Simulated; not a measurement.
# A test for a periodic distortion in a T-NbTe2 monolayer in a cell of 2 units, part 4 of 4

Does a charge-density wave form in a T-NbTe2 monolayer in a cell of 2 units, and how would photoemission show it? Spin–orbit coupling is left out of the bands unless a step names it.

DFT, PBE, plane-wave PAW, default files, scalar-relativistic (the session's first sound run).

So far, work function, upper face (eV): step 2 (the plain sheet) 4.62; step 3 (relaxation) 4.63; step 4 (effective bands) 4.63.

### 5. With r²SCAN

This step: DFT, r2SCAN, plane-wave PAW, default files, scalar-relativistic.

The run is repeated with r²SCAN on the same cell, to see how much the levels hang on the functional.

The input, input.yaml:

```yaml
crystal:
  lattice:
    - [5.580696118, 3.222016407, 0.0]
    - [-1.86023204, 3.222016407, 0.0]
    - [0.0, 0.0, 18.6365772019]
  atoms:
    - { symbol: Te, position: [0.6767166729, 0.0128057387, 0.5977818112] }
    - { symbol: Te, position: [0.1767641099, 0.5127479923, 0.5977807336] }
    - { symbol: Nb, position: [0.009561224, 0.0126854251, 0.4995179531] }
    - { symbol: Nb, position: [0.5095475316, 0.5126540578, 0.4995230319] }
    - { symbol: Te, position: [0.8423328379, 0.5125636063, 0.401260787] }
    - { symbol: Te, position: [0.3423587737, 1.0126141198, 0.4012568231] }
kpoints:
  mp_grid: { grid: [8, 12, 1] }
scf:
  occupations: { method: fermi_dirac, width: 0.02 }
  n_extra_bands: 11
hamiltonian:
  xc: r2scan
  pseudopotentials: { kind: paw }
output:
  forces: true
  write_potential: true
  volumetric_format: []
  eigenstates:
    kpoints:
      - [0.0, 0.33333333, 0.0]
      - [-0.05, 0.31666667, 0.0]
      - [-0.1, 0.3, 0.0]
      - [-0.15, 0.28333333, 0.0]
      - [-0.2, 0.26666667, 0.0]
      - [-0.25, 0.25, 0.0]
      # [... 39 more points ...]
      - [0.0, 0.26666667, 0.0]
      - [0.0, 0.3, 0.0]
    e_range: [-4.0, 2.5]
    unfold: { supercell_matrix: [[2, 1, 0], [0, 1, 0], [0, 0, 1]] }
```

Launch:

```sh
dft run input.yaml --threads 4 --pin off --max-ram 12288MiB --backend cpu --events-out ev --progress --plain --runs-dir out
```

Numbers of over 12 decimals in the logs are rounded to 6 here.

Output:

```text
[...]
Crystal: 6 atoms, lattice volume = 446.808 Å³
Basis set: ecut = 500 eV, 11333 PW (Γ), exchange–correlation on 192×120×576 points (64 copies of the dense FFT grid, shifted against one another)
Bands: 56, of which v1, the nominal top of the filled ones, is band 45 counted from 1 (44 counted from 0)
Symmetry: 1 space group operations
[...]
k-points: 50 of 96 (time reversal used)
[...]
SCF iter   1: F=—  HF=-37109.440855 eV  |F-HF|=—  |Δ(HF+E_count)|=         —  Δρ=5.47e-3  dr2=4.75e-1  dr2_τ=3.93e-2  ethr=1.77e-3  ⟨swp⟩=8.2  Hψ=11823  notcnv=0  defer=16
[...]
SCF iter   8: F=-37109.424787 eV  HF=-37109.424787 eV  |F-HF|=3.05e-8  |Δ(HF+E_count)|=   9.02e-8  Δρ=3.29e-6  dr2=4.42e-8  dr2_τ=3.53e-9  ethr=1.11e-10  ⟨swp⟩=21.8  Hψ=23617  notcnv=0
SCF 1 converged in 8 iterations: F = -37109.424787 eV  dr2 = 4.42e-8
[...]
SCF converged after 8 iterations
Free energy (F): -37109.424787 eV
[...]
Internal energy: -37109.416185 eV  (E = F + TS)
E sigma→0 (E₀):  -37109.420486 eV
Entropy (-TS):   -0.008602 eV (-1.434 meV/atom)
Fermi energy:    1.143890 eV
[...]
--- Forces (eV/Å), atoms counted from 1 ---
  atom   1  Te    -0.00168545    -0.00376567    -0.21019787
  atom   2  Te    -0.00508834    -0.00441265    -0.20999472
  atom   3  Nb    -0.00041074    -0.00055140     0.00053069
  atom   4  Nb    -0.00056231     0.00062871    -0.00082719
  atom   5  Te     0.00424710     0.00482791     0.21001882
  atom   6  Te     0.00351434     0.00327876     0.21046364
  max |Σ_I F_I| component: 1.46e-5 eV/Å
--- Band table (eV; the first three rows and the last of 50) ---
  k-point 0: bands = [... 41 lower, 0.2652, 0.3476, 1.1191, 1.2059, 1.2128, 2.0573, 2.0618, 2.6499, ... 7 higher]
  k-point 1: bands = [... 41 lower, -0.5169, 0.7951, 0.9129, 0.9325, 1.1494, 2.1276, 2.2482, 2.6536, ... 7 higher]
  k-point 2: bands = [... 41 lower, -0.3761, -0.0456, 0.4479, 1.1533, 1.3909, 2.2986, 2.4134, 2.6654, ... 7 higher]
  k-point 49: bands = [... 41 lower, -1.0070, 0.2713, 0.2718, 0.3470, 0.3471, 2.6502, 2.6502, 3.2109, ... 7 higher]
```

It took 2.3 min on 4 threads of Arm Neoverse V1, shared host; peak memory 2.2 GiB; 9 min of CPU time.

Numbers from this step:

- free energy: -37109.4248 eV
- energy at zero smearing: -37109.4205 eV
- smearing term TS: 0.008602 eV
- Fermi energy: 1.144 eV
- work function, upper face: 4.727 eV
- work function, lower face: 4.727 eV

A(k,E), total over k along the path and E. Zero: Fermi level.

Ten even steps from '_' (0.05 eV⁻¹) to '@' (5.72 eV⁻¹), each cell a mean:
```
--####==----==--..::++%%##%%++--::..____________________::==
__..--**==::..______..::--::..________________________..--__
______::==::__________......__________________________--..__
________..--::..______..::..________________________::..____
__________..--==------**@@**--..__________________..::______
______________..::::--@@##@@**==--..______________--________
__________________..==--..--++--::==::__________::..________
__________________::++______------::--==::......::__________
________________::==::______..::--==--++######**..__________
______________::--::..______......::--------====..__________
____________::--..--__________--::..__________..::__________
__________::--..--==..______..--====..__________::__________
________..--..::**--==..__..==--::::--..________....________
________--....**--....==::==::..::....--..______..--________
______--::..++==..::::--**==----++--::::==------==++--______
____::::..==++..------++%%**--::------======----::--==--..__
::==--..::++....::__..==::--..____::__..--======--..----==::
%%##==::**::__::____--..__..--____..______....::--==--==++%%
++====@@==__....__..::______::::__....__________..::++##++++
----==**--__......--__________::..__..__..::::::--==++++--::
__..--..::----..--..____________--..--::----------::..--..__
__..::____--::--..______________..--::==..____________....__
```
Columns: k along the path (Å⁻¹) from 0 to 2.66; rows upwards: E (eV) from -3.7 to 1.06.

Peaks of A(k,E) at the labelled points: for each region the eleven nearest the zero at most, each over 6 % of that point's highest, and the highest may be left out; weight and spread sum the levels within three half widths or 0.3 eV, so near peaks share levels. Peaks of the spectral function:

```csv
point,weight on,E (eV),A (1/eV),weight near the peak,rms spread of levels (eV)
K,total,-3.04,3.801,1,0
K,total,-2.74,6.67,2,0.001
Γ,total,-2.24,7.225,3,0.079
Γ,total,0.04,8.317,3,0.043
Γ,total,0.92,6.482,2,0.002
M,total,-3.32,3.247,1,0
M,total,-2.58,3.436,1,0
M,total,-2.16,3.417,1,0
M,total,-0.84,5.485,2,0.041
```

From the Fermi level. Table of planar mean, electrostatic potential by z:

```
z (Å)  planar mean, electrostatic potential (eV)
  0.0                                       4.73
  0.5                                       4.73
  1.0                                       4.73
  1.5                                       4.73
  2.0                                       4.73
  2.5                                       4.73
  3.0                                       4.73
  3.5                                       4.73
  4.0                                       4.72
  4.5                                       4.72
  5.0                                       4.68
  5.5                                       4.51
  6.0                                       3.80
  6.5                                      0.762
  7.0                                      -2.18
  7.5                                      0.696
  8.0                                      -3.52
  8.5                                      -4.73
  9.0                                      -11.7
  9.5                                      -13.1
 10.0                                      -5.83
 10.5                                      -4.14
 11.0                                      0.159
 11.5                                      -1.40
 12.0                                     -0.595
 12.5                                       3.42
 13.0                                       4.42
 13.5                                       4.66
 14.0                                       4.71
 14.5                                       4.72
 15.0                                       4.73
 15.5                                       4.73
 16.0                                       4.73
 16.5                                       4.73
 17.0                                       4.73
 17.5                                       4.73
 18.0                                       4.73
 18.5                                       4.73
```

Levels are drawn here with a half width of 0.1 eV, so heights of A(k,E) don't compare between steps with other widths.

The two runs compared:

```
                      quantity  this run  base run  difference
work function, upper face (eV)    4.7271    4.6345      0.0926
work function, lower face (eV)    4.7271    4.6345      0.0926
```

One result that differs is the work function, upper face, 4.73 eV against 4.63 eV.

### 6. Maps in the surface zone

This step: DFT, PBE, plane-wave PAW, default files, scalar-relativistic.

Analysers record intensity over the zone at fixed energy, so the same weights are taken on a square grid of wave vectors.

input.yaml, the sections that differ from step 5:

```yaml
hamiltonian:
  xc: pbe
  pseudopotentials: { kind: paw }
output:
  forces: true
  write_potential: true
  volumetric_format: []
  eigenstates:
    kpoints:
      - [0.3061967, -0.2620323, 0.0]
      - [0.3956826, -0.2918608, 0.0]
      - [0.4851682, -0.3216894, 0.0]
      - [-0.4253462, -0.351518, 0.0]
      - [-0.3358605, -0.3813465, 0.0]
      - [-0.2463749, -0.4111751, 0.0]
      # [... 305 more points ...]
      - [-0.0894856, 0.0298286, 0.0]
      - [0.0, 0.0, 0.0]
    e_range: [-3.0, 1.5]
    unfold: { supercell_matrix: [[2, 1, 0], [0, 1, 0], [0, 0, 1]] }
# crystal, kpoints, scf: as in step 5
```

Output:

```text
[...]
Crystal: 6 atoms, lattice volume = 446.808 Å³
Basis set: ecut = 420 eV, 8771 PW (Γ), exchange–correlation on 90×50×250 points (8 copies of the dense FFT grid, shifted against one another)
Bands: 56, of which v1, the nominal top of the filled ones, is band 45 counted from 1 (44 counted from 0)
Symmetry: 1 space group operations
[...]
k-points: 50 of 96 (time reversal used)
[...]
SCF iter   1: F=—  HF=-37026.877843 eV  |F-HF|=—  |Δ(HF+E_count)|=         —  Δρ=1.72e-3  dr2=1.58e-2  ethr=1.77e-3  ⟨swp⟩=8.3  Hψ=11720  notcnv=0  defer=14
[...]
SCF iter   7: F=-37026.878209 eV  HF=-37026.878209 eV  |F-HF|=8.16e-9  |Δ(HF+E_count)|=   3.77e-7  Δρ=2.67e-6  dr2=6.93e-8  ethr=1.11e-10  ⟨swp⟩=21.7  Hψ=23168  notcnv=0
SCF 1 converged in 7 iterations: F = -37026.878209 eV  dr2 = 6.93e-8
[...]
SCF converged after 7 iterations
Free energy (F): -37026.878209 eV
[...]
Internal energy: -37026.869228 eV  (E = F + TS)
E sigma→0 (E₀):  -37026.873719 eV
Entropy (-TS):   -0.008981 eV (-1.497 meV/atom)
Fermi energy:    1.211131 eV
[...]
--- Forces (eV/Å), atoms counted from 1 ---
  atom   1  Te    -0.00033697    -0.00289872    -0.01330335
  atom   2  Te    -0.00358959    -0.00347104    -0.01307204
  atom   3  Nb    -0.00039346    -0.00056336     0.00055811
  atom   4  Nb    -0.00057663     0.00062067    -0.00083630
  atom   5  Te     0.00276727     0.00390195     0.01310816
  atom   6  Te     0.00212908     0.00240976     0.01354704
  max |Σ_I F_I| component: 1.62e-6 eV/Å
--- Band table (eV; the first three rows and the last of 50) ---
  k-point 0: bands = [... 41 lower, 0.3642, 0.5914, 1.1656, 1.3079, 1.3140, 2.2116, 2.2162, 2.6470, ... 7 higher]
  k-point 1: bands = [... 41 lower, -0.2954, 0.9266, 1.0318, 1.0683, 1.2161, 2.2142, 2.3708, 2.6516, ... 7 higher]
  k-point 2: bands = [... 41 lower, -0.1438, 0.1404, 0.6371, 1.2125, 1.4547, 2.3193, 2.4923, 2.6655, ... 7 higher]
  k-point 49: bands = [... 41 lower, -0.6987, 0.3667, 0.3672, 0.5905, 0.5906, 2.6483, 2.6484, 3.1428, ... 7 higher]
```

Wall time 4.8 min (4 threads); peak memory 3.6 GiB; 19 min of CPU time.

This step gave:

```
free energy               : -37026.8782 eV
energy at zero smearing   : -37026.8737 eV
smearing term TS          : 0.008981 eV
Fermi energy              : 1.211 eV
work function, upper face : 4.635 eV
work function, lower face : 4.635 eV
```

A(k, E = +0.00 eV), total over kx and ky. Zero: Fermi level; centre [0, 0, 0]; axes [1, 0, 0], [0, 1, 0].

Ten even steps from '_' (0.0 eV⁻¹) to '@' (12.7 eV⁻¹):
```
______==____________..______..____________==______
__==________________::______::________________==__
..__________________==______==__________________..
--__________________==______==__________________--
__....______________..______..______________....__
______..::__________..______..__________--..______
__________..________..______..________..__________
==____________--____..______..____--____________==
__..____________..::::..__..::::..____________..__
______==__________..==--..====..__________==______
__________==________--++--++--________==__________
______________==....::++@@++--....==______________
________________--==++##==##++==--________________
______________==....--++@@++::....==______________
__________==________--++--++--________==__________
______==__________..====..--==..__________==______
__..____________..::::..__..::::..____________..__
==____________--____..______..____--____________==
__________..________..______..________..__________
______..--__________..______..__________::..______
__....______________..______..______________....__
--__________________==______==__________________--
..__________________==______==__________________..
__==________________::______::________________==__
______==____________..______..____________==______
```
Columns: kx (Å⁻¹) from -1.21 to 1.21; rows upwards: ky (Å⁻¹) from -1.21 to 1.21.

A(k, E = -0.50 eV), total over kx and ky. Zero: Fermi level; centre [0, 0, 0]; axes [1, 0, 0], [0, 1, 0].

Values in eV⁻¹, 12 rows by 16 columns, each cell a mean:
```
0.71 0.15 0.06 0.04 0.03 0.03 0.07 0.51 0.51 0.07 0.03 0.03 0.04 0.06 0.15 0.70
0.14 0.07 0.04 0.03 0.03 0.03 0.07 0.61 0.61 0.07 0.03 0.03 0.03 0.04 0.07 0.14
2.62 0.63 0.19 0.06 0.04 0.04 0.07 0.52 0.52 0.07 0.04 0.04 0.06 0.19 0.64 2.62
0.60 1.29 1.85 1.03 0.59 0.08 0.10 0.81 0.81 0.10 0.08 0.59 1.04 1.85 1.29 0.59
0.05 0.08 0.86 1.50 3.27 0.60 1.01 1.68 1.67 0.97 0.59 3.27 1.50 0.87 0.08 0.05
0.03 0.03 0.04 0.07 0.17 0.66 2.10 0.79 0.82 2.05 0.65 0.17 0.07 0.04 0.03 0.03
0.03 0.03 0.04 0.07 0.17 0.65 2.05 0.82 0.79 2.10 0.66 0.17 0.07 0.04 0.03 0.03
0.05 0.08 0.87 1.50 3.27 0.59 0.97 1.67 1.68 1.01 0.60 3.27 1.50 0.86 0.08 0.05
0.59 1.29 1.85 1.04 0.59 0.08 0.10 0.81 0.81 0.10 0.08 0.59 1.03 1.85 1.29 0.60
2.62 0.64 0.19 0.06 0.04 0.04 0.07 0.52 0.52 0.07 0.04 0.04 0.06 0.19 0.63 2.62
0.14 0.07 0.04 0.03 0.03 0.03 0.07 0.61 0.61 0.07 0.03 0.03 0.03 0.04 0.07 0.14
0.70 0.15 0.06 0.04 0.03 0.03 0.07 0.51 0.51 0.07 0.03 0.03 0.04 0.06 0.15 0.71
```
Columns: kx (Å⁻¹) from -1.21 to 1.21; rows upwards: ky (Å⁻¹) from -1.21 to 1.21.

Levels are drawn here with a half width of 0.05 eV, so heights of A(k,E) don't compare between steps with other widths.

In the map at +0.00 eV the intensity peaks 0.10 Å⁻¹ from the map's centre (the map runs past the first zone), and 12 % of the points pass 30 % of that peak; the grid step of 0.10 Å⁻¹ is coarse against sharp contours.

### 7. Outcome

```yaml
least_gap_of_the_main_run_on_its_meshes_and_path: under 0.05 eV or none
weight_of_the_stored_levels_near_the_edges_6_ev_each_way_at_most_held_by_levels_of_under_half_a_state: 0 %, in 0.1 levels a point
work_function_upper_face: 4.63 eV
strongest_listed_peak_within_13_ev_of_the_zero_at_1486p7_ev: 2.0 eV binding, mostly Te 5p
strongest_listed_peak_within_13_ev_of_the_zero_at_21p2_ev: 2.0 eV binding, mostly Nb 4d
nb_4d_centre_of_the_filled_part: -2.78 eV (4.3 states an atom)
dos_at_the_fermi_level_a_formula_unit_s_cell: 2.64 against 3.66 states/eV in the plain cell (other meshes)
```

What this shows: In a T-NbTe2 monolayer in a cell of 2 units, 97 % of the unfolded weight of the stored levels near the edges (6 eV each way at most) lies in levels of weight 0.8 or more, which follow one band of the small cell, and 0 % in levels under 0.5; close or degenerate levels can share a band's weight without a visible splitting, and the cell has no clear gap on its mesh. The gain in energy isn't known, since no plain cell was relaxed on a matching mesh. After relaxation the atoms stand up to 0.00 Å off the plain lattice's sites, so the start's displacements died away: from this one start no distortion of this period was found. At 21.2 eV the valence spectrum has its highest listed peaks within 10.8 eV at 0.1 eV (Nb 4d), 2.0 eV (Nb 4d) and 4.0 eV (Te 5p). At 1486.7 eV the valence spectrum has its highest listed peaks within 13 eV at 0.1 eV (Nb 4d), 2.0 eV (Te 5p), 4.0 eV (Te 5p) and 10.8 eV (Te 5s). The shell named is the one with most of the intensity, cross sections included, not always the one with most states there. In the main run, from 1486.7 eV towards hard X-rays the Te 5s share grows by 22 points, as its cross section falls more slowly with photon energy than those of the shells it gains on. With r²SCAN, the work function moves from 4.63 to 4.73 eV. The structure comes from a computed Materials Project entry, not from a measurement. Small or evenly spaced maxima in the DOS and spectra can be ripples of the k-mesh. Spin–orbit coupling is left out, which matters for the heavy atoms here. Point labels of the unfolded spectra are those of the small cell's ideal zone; band tables of other cells use their own zones, and a strained cell shifts the points a little. In an ordered cell, fractional weights come from the new period, which folds the small cell's bands onto each other and mixes them.

[Logs are printed without paths, hosts, clocks, repeated set-up lines and the standing remarks that a program may print on its own settings, such as how far it seeks lower states.]

[Hosts, paths, dates, database ids (printed as entryN), source tags and the programs' standing remarks are cut or masked in the printed files.]

[Maps of the electrostatic potential energy from the program leave out the sawtooth potential of an applied field or a dipole correction, so their vacuum need not be flat; work functions include it.]
